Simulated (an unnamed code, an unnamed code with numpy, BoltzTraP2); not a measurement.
## CsH: deformation potentials from strained cells

Aim: how do the band edges of CsH move and split under small strains?

Main program and level: unnamed code; DFT PBEsol, scalar-relativistic, plane waves, PAW.

Report form: the programs' logs are mostly left out.

The database entry behind the starting cell differs from later determinations by our own check (0.1 to 0.3 % short, probably kX units), so it need not match the best structure at ambient conditions.

## (1) Starting point

It takes space group Fm-3m (No. 225, cubic). Conventional cell: a = 6.376 Å, b = 6.376 Å, c = 6.376 Å, α = 90.00°, β = 90.00°, γ = 90.00°. Cs has 6 H at 3.19 Å nearest. Nearest to H lie 6 Cs at 3.19 Å. Farther neighbours are not listed.

## (2) The cell as tabulated

The cell keeps its given size, so that the results do not carry the functional's error in volume. Symmetry or small forces leave the ions in place.

File input.yaml:

```yaml
crystal:
  lattice:
    - [0.0, 3.188, 3.188]
    - [3.188, 0.0, 3.188]
    - [3.188, 3.188, 0.0]
  atoms:
    - { symbol: Cs, position: [0.0, 0.0, 0.0] }
    - { symbol: H, position: [0.5, 0.5, 0.5] }
kpoints:
  mp_grid: { grid: [8, 8, 8] }
hamiltonian:
  xc: pbesol
scf:
  occupations: { method: gaussian, width: 0.02 }
output:
  forces: true
  stress: true
  eigenvalues: true
  populations: true
  write_density: true
  write_potential: true
  elf: true
  volumetric_format: npy
```

Started as:

```bash
> dft run input.yaml --threads 2 --pin off --max-ram 5120MiB --backend cpu --events-out ev --progress --plain --runs-dir out
```

The job ended after 0.79 s (2 threads of Intel Xeon Platinum 8375C at 2.90GHz (Ice Lake), shared host; peak memory 0.39 GiB).

Numbers from this step:

```
free energy                         : -5601.7935 eV
pressure                            : -0.5232 GPa
energy per atom                     : -2800.8968 eV
volume per atom                     : 32.40 Å³
VBM k                               : 0, 0, -0.5
CBM k                               : 0, 0, -0.5
gap on the ground-state mesh        : 2.146 eV
direct gap on the ground-state mesh : 2.146 eV
```

At this level the gap is 2.15 eV on the k-mesh of the self-consistent run, which can miss the band edges.

## (3) Curvature at the band edges

The curvature is taken from levels at small steps around each extremum, in 13 directions and at two step lengths.

input.yaml, the sections that differ from step 2:

```yaml
scf:
  occupations: { method: gaussian, width: 0.01 }
  n_extra_bands: 8
output:
  eigenvalues: true
  eigenstates:
    kpoints:
      - [0.0, 0.0, -0.5]
      - [0.0, 0.004059088, -0.495940912]
      - [0.004059088, 0.0, -0.495940912]
      - [0.004059088, 0.004059088, -0.5]
      - [0.002870208, 0.002870208, -0.494259583]
      - [-0.002870208, 0.002870208, -0.5]
      - [0.002870208, 0.005740417, -0.497129792]
      - [-0.002870208, 0.0, -0.497129792]
      [... 151 more points cut here ...]
checkpoint:
  read: start.run
  write: ck
  compress: false
  write_wavefunctions: false
  write_every: 100000
# crystal, kpoints, hamiltonian: as in step 2
```

Elapsed: 1.9 s, on 2 threads; peak memory 0.39 GiB; 3.5 s of CPU time.

This step gave:

```yaml
gap: 2.146 eV
least_direct_gap_at_the_extrema: 2.146 eV
```

Principal masses from central differences at 0.008 and 0.03 1/Å; none where several bands meet, where no mass tensor could be fitted or where the gap at the point is too small for a parabola. Band extrema:

| band | point | k1 | k2 | k3 | valleys in the zone | degeneracy | E - E_VBM (eV) | direct gap there (eV) | m1 (m_e) | m2 (m_e) | m3 (m_e) | DOS mass of one valley (m_e) | conductivity mass (m_e) | non-parabolicity (1/eV) |
| --- | --- | --- | --- | --- | --- | --- | --- | --- | --- | --- | --- | --- | --- | --- |
| conduction | L | 0 | 0 | -0.5 | 4 | 1 | 2.146 | 2.146 | 0.367 | 0.507 | 0.507 | 0.455 | 0.449 | - |
| conduction | X | 0 | -0.5 | -0.5 | 3 | 1 | 3.058 | 4.233 | 0.801 | 0.801 | 1.2 | 0.915 | 0.9 | - |
| valence | L | 0 | 0 | -0.5 | 4 | 1 | 0 | 2.146 | 0.468 | 0.869 | 0.869 | 0.707 | 0.676 | - |

The refined gap is 2.146 eV, within a few meV of the value on the ground-state mesh. Spin–orbit coupling is left out, and with these heavy atoms it can move the edges and change the masses.

## (4) Strained cell: uniform, +0.5 %

Uniform scaling of the cell gives the volume potentials and the stiffness against it.

The cell differs from the one that the last finished run ended in (a 4.509 → 4.531 Å, b 4.509 → 4.531 Å, c 4.509 → 4.531 Å).

File input.yaml:

```yaml
crystal:
  lattice:
    - [0.0, 3.20394, 3.20394]
    - [3.20394, 0.0, 3.20394]
    - [3.20394, 3.20394, 0.0]
  atoms:
    - { symbol: Cs, position: [0.0, 0.0, 0.0] }
    - { symbol: H, position: [0.5, 0.5, 0.5] }
kpoints:
  mp_grid: { grid: [6, 6, 6] }
hamiltonian:
  xc: pbesol
scf:
  occupations: { method: gaussian, width: 0.01 }
  n_extra_bands: 6
output:
  forces: true
  stress: true
  eigenvalues: true
  eigenstates:
    kpoints:
      - [0.0, 0.5, 0.0]
      - [0.5, 0.0, 0.0]
      - [0.0, 0.0, 0.5]
      - [0.5, 0.5, 0.5]
      - [0.0, 0.5, 0.0]
      - [0.5, 0.0, 0.0]
      - [0.0, 0.0, 0.5]
      - [0.5, 0.5, 0.5]
  write_potential: true
  volumetric_format: npy
```

Elapsed: 0.7 s, on 2 threads; peak memory 0.35 GiB.

From the run's Fermi level; bands 1 to 5 are filled. Levels at the listed points:

| k1 | k2 | k3 | band 3 (eV) | band 4 (eV) | band 5 (eV) | band 6 (eV) | band 7 (eV) | band 8 (eV) |
| --- | --- | --- | --- | --- | --- | --- | --- | --- |
| 0 | 0.5 | 0 | -9.065 | -9.065 | -1.083 | 1.083 | 3.602 | 3.602 |
| 0.5 | 0 | 0 | -9.065 | -9.065 | -1.083 | 1.083 | 3.602 | 3.602 |
| 0 | 0 | 0.5 | -9.065 | -9.065 | -1.083 | 1.083 | 3.602 | 3.602 |
| 0.5 | 0.5 | 0.5 | -9.065 | -9.065 | -1.083 | 1.083 | 3.602 | 3.602 |
| 0 | 0.5 | 0 | -9.065 | -9.065 | -1.083 | 1.083 | 3.602 | 3.602 |
| 0.5 | 0 | 0 | -9.065 | -9.065 | -1.083 | 1.083 | 3.602 | 3.602 |
| 0 | 0 | 0.5 | -9.065 | -9.065 | -1.083 | 1.083 | 3.602 | 3.602 |
| 0.5 | 0.5 | 0.5 | -9.065 | -9.065 | -1.083 | 1.083 | 3.602 | 3.602 |

The pressure is -0.64 GPa.

The run ends at a pressure of -0.64 GPa.

## (5) Strained cell: uniform, -0.5 %

The same strain reversed: the difference of the two runs gives the linear term.

The cell differs from the one that the last finished run ended in (a 4.531 → 4.486 Å, b 4.531 → 4.486 Å, c 4.531 → 4.486 Å).

input.yaml, as its differences from that of step 4:

```diff
@@ -2,5 +2,5 @@
   lattice:
-    - [0.0, 3.20394, 3.20394]
-    - [3.20394, 0.0, 3.20394]
-    - [3.20394, 3.20394, 0.0]
+    - [0.0, 3.17206, 3.17206]
+    - [3.17206, 0.0, 3.17206]
+    - [3.17206, 3.17206, 0.0]
   atoms:
```

Elapsed: 0.66 s, on 2 threads; peak memory 0.36 GiB.

From the run's Fermi level; bands 1 to 5 are filled. Levels at the listed points:

| k1 | k2 | k3 | band 3 (eV) | band 4 (eV) | band 5 (eV) | band 6 (eV) | band 7 (eV) | band 8 (eV) |
| --- | --- | --- | --- | --- | --- | --- | --- | --- |
| 0 | 0.5 | 0 | -9.033 | -9.033 | -1.063 | 1.063 | 3.607 | 3.607 |
| 0.5 | 0 | 0 | -9.033 | -9.033 | -1.063 | 1.063 | 3.607 | 3.607 |
| 0 | 0 | 0.5 | -9.033 | -9.033 | -1.063 | 1.063 | 3.607 | 3.607 |
| 0.5 | 0.5 | 0.5 | -9.033 | -9.033 | -1.063 | 1.063 | 3.607 | 3.607 |
| 0 | 0.5 | 0 | -9.033 | -9.033 | -1.063 | 1.063 | 3.607 | 3.607 |
| 0.5 | 0 | 0 | -9.033 | -9.033 | -1.063 | 1.063 | 3.607 | 3.607 |
| 0 | 0 | 0.5 | -9.033 | -9.033 | -1.063 | 1.063 | 3.607 | 3.607 |
| 0.5 | 0.5 | 0.5 | -9.033 | -9.033 | -1.063 | 1.063 | 3.607 | 3.607 |

The pressure is -0.40 GPa.

The run ends at a pressure of -0.40 GPa.

## (6) Strained cell: along z, +0.5 %

A stretch along z lowers the symmetry: it can split degenerate edges and shift valleys on the z axis against those on x and y.

The cell differs from the one that the last finished run ended in (a 4.486 → 4.520 Å, b 4.486 → 4.520 Å, c 4.486 → 4.509 Å).

input.yaml, as its differences from that of step 5:

```diff
@@ -2,5 +2,5 @@
   lattice:
-    - [0.0, 3.17206, 3.17206]
-    - [3.17206, 0.0, 3.17206]
-    - [3.17206, 3.17206, 0.0]
+    - [0.0, 3.188, 3.20394]
+    - [3.188, 0.0, 3.20394]
+    - [3.188, 3.188, 0.0]
   atoms:
```

Run time: 0.94 s. Hardware: 2 threads; peak memory 0.38 GiB; 1.6 s of CPU time.

From the run's Fermi level; bands 1 to 5 are filled. Levels at the listed points:

| k1 | k2 | k3 | band 3 (eV) | band 4 (eV) | band 5 (eV) | band 6 (eV) | band 7 (eV) | band 8 (eV) |
| --- | --- | --- | --- | --- | --- | --- | --- | --- |
| 0 | 0.5 | 0 | -9.059 | -9.05 | -1.076 | 1.076 | 3.586 | 3.621 |
| 0.5 | 0 | 0 | -9.059 | -9.05 | -1.076 | 1.076 | 3.586 | 3.621 |
| 0 | 0 | 0.5 | -9.059 | -9.05 | -1.076 | 1.076 | 3.586 | 3.621 |
| 0.5 | 0.5 | 0.5 | -9.059 | -9.05 | -1.076 | 1.076 | 3.586 | 3.621 |
| 0 | 0.5 | 0 | -9.059 | -9.05 | -1.076 | 1.076 | 3.586 | 3.621 |
| 0.5 | 0 | 0 | -9.059 | -9.05 | -1.076 | 1.076 | 3.586 | 3.621 |
| 0 | 0 | 0.5 | -9.059 | -9.05 | -1.076 | 1.076 | 3.586 | 3.621 |
| 0.5 | 0.5 | 0.5 | -9.059 | -9.05 | -1.076 | 1.076 | 3.586 | 3.621 |

The run ends at a pressure of -0.56 GPa.

## (7) Strained cell: along z, -0.5 %

The opposite sign, so that central differences cancel the even orders.

The cell differs from the one that the last finished run ended in (a 4.520 → 4.497 Å, b 4.520 → 4.497 Å, γ 59.8 → 60.2°).

input.yaml, as its differences from that of step 6:

```diff
@@ -2,4 +2,4 @@
   lattice:
-    - [0.0, 3.188, 3.20394]
-    - [3.188, 0.0, 3.20394]
+    - [0.0, 3.188, 3.17206]
+    - [3.188, 0.0, 3.17206]
     - [3.188, 3.188, 0.0]
```

Wall time 0.93 s (2 threads); peak memory 0.38 GiB; 1.6 s of CPU time.

From the run's Fermi level; bands 1 to 5 are filled. Levels at the listed points:

| k1 | k2 | k3 | band 3 (eV) | band 4 (eV) | band 5 (eV) | band 6 (eV) | band 7 (eV) | band 8 (eV) |
| --- | --- | --- | --- | --- | --- | --- | --- | --- |
| 0 | 0.5 | 0 | -9.048 | -9.04 | -1.07 | 1.07 | 3.588 | 3.623 |
| 0.5 | 0 | 0 | -9.048 | -9.04 | -1.07 | 1.07 | 3.588 | 3.623 |
| 0 | 0 | 0.5 | -9.048 | -9.04 | -1.07 | 1.07 | 3.588 | 3.623 |
| 0.5 | 0.5 | 0.5 | -9.048 | -9.04 | -1.07 | 1.07 | 3.588 | 3.623 |
| 0 | 0.5 | 0 | -9.048 | -9.04 | -1.07 | 1.07 | 3.588 | 3.623 |
| 0.5 | 0 | 0 | -9.048 | -9.04 | -1.07 | 1.07 | 3.588 | 3.623 |
| 0 | 0 | 0.5 | -9.048 | -9.04 | -1.07 | 1.07 | 3.588 | 3.623 |
| 0.5 | 0.5 | 0.5 | -9.048 | -9.04 | -1.07 | 1.07 | 3.588 | 3.623 |

The run ends at a pressure of -0.48 GPa.

## (8) Strained cell: shear along [111], +0.5 %

A shear along [111] gives the trigonal potential and C44.

The cell differs from the one that the last finished run ended in (a 4.497 → 4.531 Å, b 4.497 → 4.531 Å, c 4.509 → 4.531 Å, α 59.9 → 59.3°, β 59.9 → 59.3°, γ 60.2 → 59.3°).

input.yaml, as its differences from that of step 7:

```diff
@@ -2,5 +2,5 @@
   lattice:
-    - [0.0, 3.188, 3.17206]
-    - [3.188, 0.0, 3.17206]
-    - [3.188, 3.188, 0.0]
+    - [0.03188, 3.20394, 3.20394]
+    - [3.20394, 0.03188, 3.20394]
+    - [3.20394, 3.20394, 0.03188]
   atoms:
```

Run time: 0.96 s. Hardware: 2 threads; peak memory 0.38 GiB; 1.7 s of CPU time.

From the run's Fermi level; bands 1 to 5 are filled. Levels at the listed points:

| k1 | k2 | k3 | band 3 (eV) | band 4 (eV) | band 5 (eV) | band 6 (eV) | band 7 (eV) | band 8 (eV) |
| --- | --- | --- | --- | --- | --- | --- | --- | --- |
| 0 | 0.5 | 0 | -9.051 | -9.05 | -1.068 | 1.078 | 3.53 | 3.657 |
| 0.5 | 0 | 0 | -9.051 | -9.05 | -1.068 | 1.078 | 3.53 | 3.657 |
| 0 | 0 | 0.5 | -9.051 | -9.05 | -1.068 | 1.078 | 3.53 | 3.657 |
| 0.5 | 0.5 | 0.5 | -9.036 | -9.036 | -1.079 | 1.068 | 3.649 | 3.649 |
| 0 | 0.5 | 0 | -9.051 | -9.05 | -1.068 | 1.078 | 3.53 | 3.657 |
| 0.5 | 0 | 0 | -9.051 | -9.05 | -1.068 | 1.078 | 3.53 | 3.657 |
| 0 | 0 | 0.5 | -9.051 | -9.05 | -1.068 | 1.078 | 3.53 | 3.657 |
| 0.5 | 0.5 | 0.5 | -9.036 | -9.036 | -1.079 | 1.068 | 3.649 | 3.649 |

The run ends at a pressure of -0.52 GPa.

## (9) Strained cell: shear along [111], -0.5 %

The cell differs from the one that the last finished run ended in (a 4.531 → 4.486 Å, b 4.531 → 4.486 Å, c 4.531 → 4.486 Å, α 59.3 → 60.7°, β 59.3 → 60.7°, γ 59.3 → 60.7°).

input.yaml, as its differences from that of step 8:

```diff
@@ -2,5 +2,5 @@
   lattice:
-    - [0.03188, 3.20394, 3.20394]
-    - [3.20394, 0.03188, 3.20394]
-    - [3.20394, 3.20394, 0.03188]
+    - [-0.03188, 3.17206, 3.17206]
+    - [3.17206, -0.03188, 3.17206]
+    - [3.17206, 3.17206, -0.03188]
   atoms:
```

The job ended after 0.93 s (2 threads; peak memory 0.37 GiB; 1.6 s of CPU time).

From the run's Fermi level; bands 1 to 5 are filled. Levels at the listed points:

| k1 | k2 | k3 | band 3 (eV) | band 4 (eV) | band 5 (eV) | band 6 (eV) | band 7 (eV) | band 8 (eV) |
| --- | --- | --- | --- | --- | --- | --- | --- | --- |
| 0 | 0.5 | 0 | -9.049 | -9.048 | -1.079 | 1.068 | 3.553 | 3.68 |
| 0.5 | 0 | 0 | -9.049 | -9.048 | -1.079 | 1.068 | 3.553 | 3.68 |
| 0 | 0 | 0.5 | -9.049 | -9.048 | -1.079 | 1.068 | 3.553 | 3.68 |
| 0.5 | 0.5 | 0.5 | -9.063 | -9.063 | -1.068 | 1.077 | 3.559 | 3.559 |
| 0 | 0.5 | 0 | -9.049 | -9.048 | -1.079 | 1.068 | 3.553 | 3.68 |
| 0.5 | 0 | 0 | -9.049 | -9.048 | -1.079 | 1.068 | 3.553 | 3.68 |
| 0 | 0 | 0.5 | -9.049 | -9.048 | -1.079 | 1.068 | 3.553 | 3.68 |
| 0.5 | 0.5 | 0.5 | -9.063 | -9.063 | -1.068 | 1.077 | 3.559 | 3.559 |

The run ends at a pressure of -0.52 GPa.

## (10) Deformation potentials

Levels of different cells share no zero. Differences between bands need none; single edges are taken against the potential at the nuclei and a deep semicore band.

This step: DFT PBEsol, scalar-relativistic, plane waves, PAW (unnamed code with numpy post-processing).

This step gave:

* bulk modulus: 8.1 GPa
* conduction volume potential: 1.274 eV, from the deepest semicore band
* valence volume potential: -0.008 eV, from the deepest semicore band
* C11: 20.4 GPa
* C12: 1.9 GPa
* C44: 5.6 GPa
* Ξu of the L valleys: -0.714 eV, Herring-Vogt Xi_u of that conduction valley
* effective acoustic potentials: 1.36 eV, electrons, as the scattering model takes them: the volume part, with a shear part where a uniaxial potential or b and d were obtained; below cubic symmetry the r.m.s. over the strain directions that were run, each counted once
* volume deformation potential of the gap: 1.282 eV, dE_gap/dlnV
* pressure coefficient of the gap: -158.8 meV/GPa

Central differences at +-0.005; hydro per unit volume strain; trig: xy = yz = xz; mean over a degenerate set; potential at the nuclei: smooth potential under a Gaussian of 0.2 Å, mean over atoms; neither reference gives absolute potentials. Deformation, by row:

| strain | band | point | kx (Å⁻¹) | ky (Å⁻¹) | kz (Å⁻¹) | dE/d(strain), from the electrostatic potential at the nuclei (eV) | the same from the deepest semicore band (eV) | lowest branch less the mean (eV) | highest branch less the mean (eV) |
| --- | --- | --- | --- | --- | --- | --- | --- | --- | --- |
| hydro | conduction | L | -0.493 | 0.493 | -0.493 | 1.209 | 1.274 | - | - |
| hydro | valence | L | -0.493 | 0.493 | -0.493 | -0.073 | -0.008 | - | - |
| zz | conduction | L | -0.493 | 0.493 | -0.493 | 1.206 | 1.275 | - | - |
| zz | valence | L | -0.493 | 0.493 | -0.493 | -0.074 | -0.006 | - | - |
| trig | conduction | L | -0.493 | 0.493 | -0.493 | 0.479 | 0.476 | - | - |
| trig | conduction | L | -0.493 | -0.493 | -0.493 | -1.424 | -1.427 | - | - |
| trig | valence | L | -0.493 | 0.493 | -0.493 | 0.562 | 0.558 | - | - |
| trig | valence | L | -0.493 | -0.493 | -0.493 | -1.678 | -1.681 | - | - |

One per cent more volume, by uniform scaling, moves the gap of 2.15 eV by +13 meV.

## (11) What came out

| Item | Value |
| --- | --- |
| bulk modulus | 8.1 GPa |
| conduction volume potential | 1.274 eV, from the deepest semicore band |
| valence volume potential | -0.008 eV, from the deepest semicore band |
| C11 | 20.4 GPa |
| C12 | 1.9 GPa |
| C44 | 5.6 GPa |
| Ξu of the L valleys | -0.714 eV, Herring-Vogt Xi_u of that conduction valley |
| effective acoustic potentials | 1.36 eV, electrons, as the scattering model takes them: the volume part, with a shear part where a uniaxial potential or b and d were obtained; below cubic symmetry the r.m.s. over the strain directions that were run, each counted once |
| volume deformation potential of the gap | 1.282 eV, dE_gap/dlnV |
| pressure coefficient of the gap | -158.8 meV/GPa |

What this shows: The gap changes by 1.28 eV per unit of uniform volume strain, and by -159 meV per GPa of hydrostatic pressure. Uniform shrinking of the cell narrows the gap. Differences between bands need no reference. Shifts of a single edge depend on the reference, and neither one used here is absolute. Spin–orbit coupling is left out, which can shift and split bands of the heavier elements.

[Launcher and loader lines and one remark on files are left out of these logs.]

[Logs are printed without paths, hosts, clocks, repeated set-up lines and the standing remarks that a program may print on its own settings, such as how far it seeks lower states.]

[Hosts, paths, dates, database ids (printed as entryN), source tags and the programs' standing remarks are cut or masked in the printed files.]
